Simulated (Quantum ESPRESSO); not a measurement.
**Collinear magnetic orders of TbP with Quantum ESPRESSO**

Aim: find out which collinear order of TbP costs least.

Method: PBE with U = 6 eV on Tb f (atomic projectors); plane waves with SSSP 1.3 efficiency PBE potentials, no spin-orbit coupling, in Quantum ESPRESSO 7.5.

**1. Starting point**

Symmetry: Fm-3m, No. 225, cubic system. The conventional cell has a = 5.688 Å, b = 5.688 Å, c = 5.688 Å, α = 90.00°, β = 90.00°, γ = 90.00°. Nearest to Tb lie 6 P at 2.84 Å. Nearest to P lie 6 Tb at 2.84 Å. Farther neighbours are not listed.

The cell comes from the Crystallography Open Database.

**2. Run 1, typed as ferro +**

The signs are those of the starting moments on the seeded atoms, the atoms that are given a moment.

File pw.in:

```
&CONTROL
  calculation = 'scf'
  prefix = 'pwscf'
  outdir = './tmp'
  pseudo_dir = './pseudo'
  disk_io = 'nowf'
/
&SYSTEM
  ibrav = 0
  nat = 2
  ntyp = 2
  ecutwfc = 50
  ecutrho = 400
  nbnd = 22
  occupations = 'smearing'
  smearing = 'fd'
  degauss = 0.00367493
  nspin = 2
  starting_magnetization(1) = 0.3158
  starting_magnetization(2) = 0
/
&ELECTRONS
  conv_thr = 4d-09
  electron_maxstep = 150
  mixing_beta = 0.3
  diagonalization = 'cg'
  mixing_ndim = 4
/
ATOMIC_SPECIES
Tb    158.9254 Tb.paw.z_19.atompaw.wentzcovitch.v1.2.upf
P      30.9738 P.pbe-n-rrkjus_psl.1.0.0.UPF
CELL_PARAMETERS bohr
   0.0000000000    5.3743810984    5.3743810984
   5.3743810984    0.0000000000    5.3743810984
   5.3743810984    5.3743810984    0.0000000000
ATOMIC_POSITIONS crystal
Tb      0.0000000000    0.0000000000    0.0000000000
P       0.5000000000    0.5000000000    0.5000000000
K_POINTS automatic
8 8 8 0 0 0
HUBBARD {atomic}
U Tb-4f 6.0000
```

On the command line:

```sh
$ OMP_NUM_THREADS=1 mpirun -n 2 pw.x -nk 2 -in pw.in > pw.out
```

What it wrote:

```text
Program PWSCF v.7.5 starts

     file Tb.paw.z_19.atompaw.wentzcovitch.v1.2.upf: wavefunction(s)  6S 0P 5D 0D 4F 0F renormalized
     Message from routine setup:
     using ibrav=0 with symmetry is DISCOURAGED, use correct ibrav instead

     K-points division:     npool     =       2
     Subspace diagonalization in iterative solution of the eigenvalue problem:

     G-vector sticks info
     --------------------
     sticks:   dense  smooth     PW     G-vecs:    dense   smooth      PW
     Sum        1585     805    241                41703    14841    2445

     Using Slab Decomposition

     bravais-lattice index     =            0
     lattice parameter (alat)  =       7.6005  a.u.
     unit-cell volume          =     310.4669 (a.u.)^3
     number of atoms/cell      =            2
     number of atomic types    =            2
     number of electrons       =        24.00
     number of Kohn-Sham states=           22
     kinetic-energy cutoff     =      50.0000  Ry
     charge density cutoff     =     400.0000  Ry
     scf convergence threshold =      4.0E-09
     mixing beta               =       0.3000
     number of iterations used =            4  plain     mixing
     Exchange-correlation= PBE
                           (   1   4   3   4   0   0   0)
     Hubbard projectors: atomic
     Hubbard parameters of DFT+U (Dudarev formulation) in eV:
     U(Tb-4f) =  6.0000

     Internal variables: lda_plus_u =T, lda_plus_u_kind = 0

     Internal variables: orbital_resolved =F, hub_pot_fix =F, apply_U = F

     celldm(1)=   7.600523  celldm(2)=   0.000000  celldm(3)=   0.000000
     celldm(4)=   0.000000  celldm(5)=   0.000000  celldm(6)=   0.000000

     crystal axes: (cart. coord. in units of alat)
               a(1) = (   0.000000   0.707107   0.707107 )
               a(2) = (   0.707107   0.000000   0.707107 )
               a(3) = (   0.707107   0.707107   0.000000 )

     reciprocal axes: (cart. coord. in units 2 pi/alat)
               b(1) = ( -0.707107  0.707107  0.707107 )
               b(2) = (  0.707107 -0.707107  0.707107 )
               b(3) = (  0.707107  0.707107 -0.707107 )

     PseudoPot. # 1 for Tb read from file:
     Tb.paw.z_19.atompaw.wentzcovitch.v1.2.upf
     Pseudo is Projector augmented-wave + core cor, Zval = 19.0
     Generated using ATOMPAW code
     Shape of augmentation charge: BESSEL
     Using radial grid of 1111 points,  8 beta functions with:
                l(1) =   0
                l(2) =   0
                l(3) =   1
                l(4) =   1
                l(5) =   2
                l(6) =   2
                l(7) =   3
                l(8) =   3
     Q(r) pseudized with 0 coefficients

     PseudoPot. # 2 for P  read from file:
     P.pbe-n-rrkjus_psl.1.0.0.UPF
     Pseudo is Ultrasoft + core correction, Zval =  5.0
     Generated using "atomic" code by A. Dal Corso  v.5.1
     Using radial grid of 1147 points,  6 beta functions with:
                l(1) =   0
                l(2) =   0
                l(3) =   1
                l(4) =   1
                l(5) =   2
                l(6) =   2
     Q(r) pseudized with 0 coefficients

     atomic species   valence    mass     pseudopotential
     Tb               19.00   158.92540     Tb( 1.00)
     P                 5.00    30.97380     P ( 1.00)

     Starting magnetic structure
     atomic species   magnetization
     Tb              0.316
     P               0.000

     48 Sym. Ops., with inversion, found

   Cartesian axes

     site n.     atom                  positions (alat units)
         1        Tb     tau(   1) = (   0.0000000   0.0000000   0.0000000  )
         2        P      tau(   2) = (   0.7071068   0.7071068   0.7071068  )

     number of k points=    29  Fermi-Dirac smearing, width (Ry)=  0.0037
                       cart. coord. in units 2pi/alat
        k(    1) = (   0.0000000   0.0000000   0.0000000), wk =   0.0019531
        k(    2) = (   0.0883883   0.0883883  -0.0883883), wk =   0.0156250
        k(    3) = (   0.1767767   0.1767767  -0.1767767), wk =   0.0156250
        k(    4) = (   0.2651650   0.2651650  -0.2651650), wk =   0.0156250
        k(    5) = (  -0.3535534  -0.3535534   0.3535534), wk =   0.0078125
        [... 24 further k-points ...]

     Dense  grid:    41703 G-vectors     FFT dimensions: (  50,  50,  50)

     Smooth grid:    14841 G-vectors     FFT dimensions: (  36,  36,  36)

     Generating pointlists ...
     new r_m :   0.2917 (alat units)  2.2169 (a.u.) for type    1
     new r_m :   0.2917 (alat units)  2.2169 (a.u.) for type    2

     Initial potential from superposition of free atoms

     starting charge      23.9954, renormalised to      24.0000

     STARTING HUBBARD OCCUPATIONS:

     =================== HUBBARD OCCUPATIONS ===================
     ------------------------ ATOM    1 ------------------------
     Tr[ns(  1)] (up, down, total) =   7.00000  1.00000  8.00000
     Atomic magnetic moment for atom   1 =   6.00000
     [... lines left out ...]
     Number of occupied Hubbard levels =    8.0000

     Atomic wfc used for Hubbard projectors are NOT orthogonalized

     Starting wfcs are   36 randomized atomic wfcs
     Checking if some PAW data can be deallocated...

     Self-consistent Calculation

     iteration #  1     ecut=    50.00 Ry     beta= 0.30
     CG style diagonalization
     ethr =  1.00E-02,  avg # of iterations =  2.4

     =================== HUBBARD OCCUPATIONS ===================
     ------------------------ ATOM    1 ------------------------
     Tr[ns(  1)] (up, down, total) =   7.01306  0.63459  7.64764
     Atomic magnetic moment for atom   1 =   6.37847
     [... lines left out ...]
     Number of occupied Hubbard levels =    7.6476

     total energy              =    -742.67298464 Ry
     estimated scf accuracy    <       0.49893027 Ry

     total magnetization       =     6.72 Bohr mag/cell
     absolute magnetization    =     6.87 Bohr mag/cell

     iteration #  2     ecut=    50.00 Ry     beta= 0.30
     CG style diagonalization
     ethr =  2.08E-03,  avg # of iterations =  3.4

     total energy              =    -742.68473622 Ry
     estimated scf accuracy    <       0.76340417 Ry

     total magnetization       =     5.50 Bohr mag/cell
     absolute magnetization    =     5.53 Bohr mag/cell

     iteration #  3     ecut=    50.00 Ry     beta= 0.30
     CG style diagonalization
     ethr =  2.08E-03,  avg # of iterations =  3.1

     total energy              =    -742.87366146 Ry
     estimated scf accuracy    <       0.17887469 Ry

     total magnetization       =     6.50 Bohr mag/cell
     absolute magnetization    =     6.69 Bohr mag/cell

     [... further iterations left out ...]

     iteration # 12     ecut=    50.00 Ry     beta= 0.30
     CG style diagonalization
     ethr =  1.50E-09,  avg # of iterations =  3.9

     total energy              =    -742.90533337 Ry
     estimated scf accuracy    <       0.00000007 Ry

     total magnetization       =     6.12 Bohr mag/cell
     absolute magnetization    =     6.19 Bohr mag/cell

     iteration # 13     ecut=    50.00 Ry     beta= 0.30
     CG style diagonalization
     ethr =  2.80E-10,  avg # of iterations =  3.9

     total energy              =    -742.90533359 Ry
     estimated scf accuracy    <       0.00000004 Ry

     total magnetization       =     6.12 Bohr mag/cell
     absolute magnetization    =     6.19 Bohr mag/cell

     iteration # 14     ecut=    50.00 Ry     beta= 0.30
     CG style diagonalization
     ethr =  1.50E-10,  avg # of iterations =  3.9

     total energy              =    -742.90533370 Ry
     estimated scf accuracy    <          9.9E-09 Ry

     total magnetization       =     6.12 Bohr mag/cell
     absolute magnetization    =     6.19 Bohr mag/cell

     iteration # 15     ecut=    50.00 Ry     beta= 0.30
     CG style diagonalization
     ethr =  4.13E-11,  avg # of iterations =  3.9

     Magnetic moment per site  (integrated on atomic sphere of radius R)
     atom   1 (R=0.292)  charge= 16.2681  magn=  6.0814
     atom   2 (R=0.292)  charge=  4.0958  magn= -0.0346

     End of self-consistent calculation

     =================== HUBBARD OCCUPATIONS ===================
     ------------------------ ATOM    1 ------------------------
     Tr[ns(  1)] (up, down, total) =   7.01378  0.99758  8.01136
     Atomic magnetic moment for atom   1 =   6.01620
     [... lines left out ...]
     Number of occupied Hubbard levels =    8.0114

     [... lines left out ...]
     the Fermi energy is    11.6976 ev

!    total energy              =    -742.90533373 Ry
     estimated scf accuracy    <          2.7E-09 Ry
     smearing contrib. (-TS)   =      -0.00554569 Ry
     internal energy E=F+TS    =    -742.89978804 Ry

     The total energy is F=E-TS. E is the sum of the following terms:
     one-electron contribution =    -137.38348492 Ry
     hartree contribution      =      82.34279857 Ry
     xc contribution           =     -30.22562575 Ry
     ewald contribution        =    -183.91010728 Ry
     Hubbard energy            =       0.14551736 Ry
     one-center paw contrib.   =    -473.86888603 Ry

     total magnetization       =     6.12 Bohr mag/cell
     absolute magnetization    =     6.19 Bohr mag/cell

     convergence has been achieved in  15 iterations

=------------------------------------------------------------------------------=
   JOB DONE.
=------------------------------------------------------------------------------=
```

The job ended after 75 s (2 MPI ranks of Intel Xeon Platinum 8488C (Sapphire Rapids), shared host; peak memory 0.38 GiB).

Spin moment in the atom's sphere by atom:

```csv
atom,spin moment in the atom's sphere (μB)
Tb1,6.08
P2,-0.03
```

Read from the output:

| Item | Value |
| --- | --- |
| smearing term TS | 0.07545 eV |
| magnetization | 6.115 μB |
| absolute magnetization | 6.187 μB |
| final state | ferromagnetic |

Spin density in the ac plane of the conventional cell at fractional y = 0.000, with atoms of Tb and P within 0.2 Å of it.

Ten even steps from '0' (-0.01 × 1e0 e/Å³) to '9' (8.98 × 1e0 e/Å³), each cell a mean:
```
8300000000000016
2000000000000001
0000000000000000
0000000000000000
0000000000000000
0000000000000000
0000000342000000
0000002894000000
0000001683000000
0000000120000000
0000000000000000
0000000000000000
0000000000000000
0000000000000000
4200000000000003
9400000000000028
```
Columns run along a (5.7 Å), rows up along c (5.7 Å), edges of the conventional cell, whose origin can differ from the input's. Atoms in or near the plane, at fractional coordinates: Tb at (0.00, 0.00), Tb at (0.50, 0.50), P at (0.50, 0.00), P at (0.00, 0.50).

Valence density in the ac plane of the conventional cell at fractional y = 0.000, with atoms of Tb and P within 0.2 Å of it. It is the smooth field of the valence electrons, not physical close to the nuclei.

Ten steps, logarithmic in the rise over the least value, from '0' (0 e/Å³) to '9' (15 e/Å³), each cell a mean:
```
9852123223321379
7631123333211257
4310012222100023
1100001111000011
2110001221000012
3321013554200123
2331136887411233
3232147998521232
2332137998521232
3321125776311233
2210002343100122
1100001111000011
2100001221100012
5420012333210135
8741123323311368
9852123232321479
```
Columns run along a (5.7 Å), rows up along c (5.7 Å), edges of the conventional cell, whose origin can differ from the input's. Atoms in or near the plane, at fractional coordinates: Tb at (0.00, 0.00), Tb at (0.50, 0.50), P at (0.50, 0.00), P at (0.00, 0.50).

(Part 1 of 2 ends here.)

[Logs and program files are shortened in this print: banners, set-up blocks, solver, clock and traceback lines can be left out without a mark of their own.]

[Logs are printed without paths, hosts, clocks, repeated set-up lines and the standing remarks that a program may print on its own settings, such as how far it seeks lower states.]

[Hosts, paths, dates, database ids (printed as entryN), source tags and the programs' standing remarks are cut or masked in the printed files.]

[Where a cell is said to come from a database of computed structures, the database is the Materials Project.]
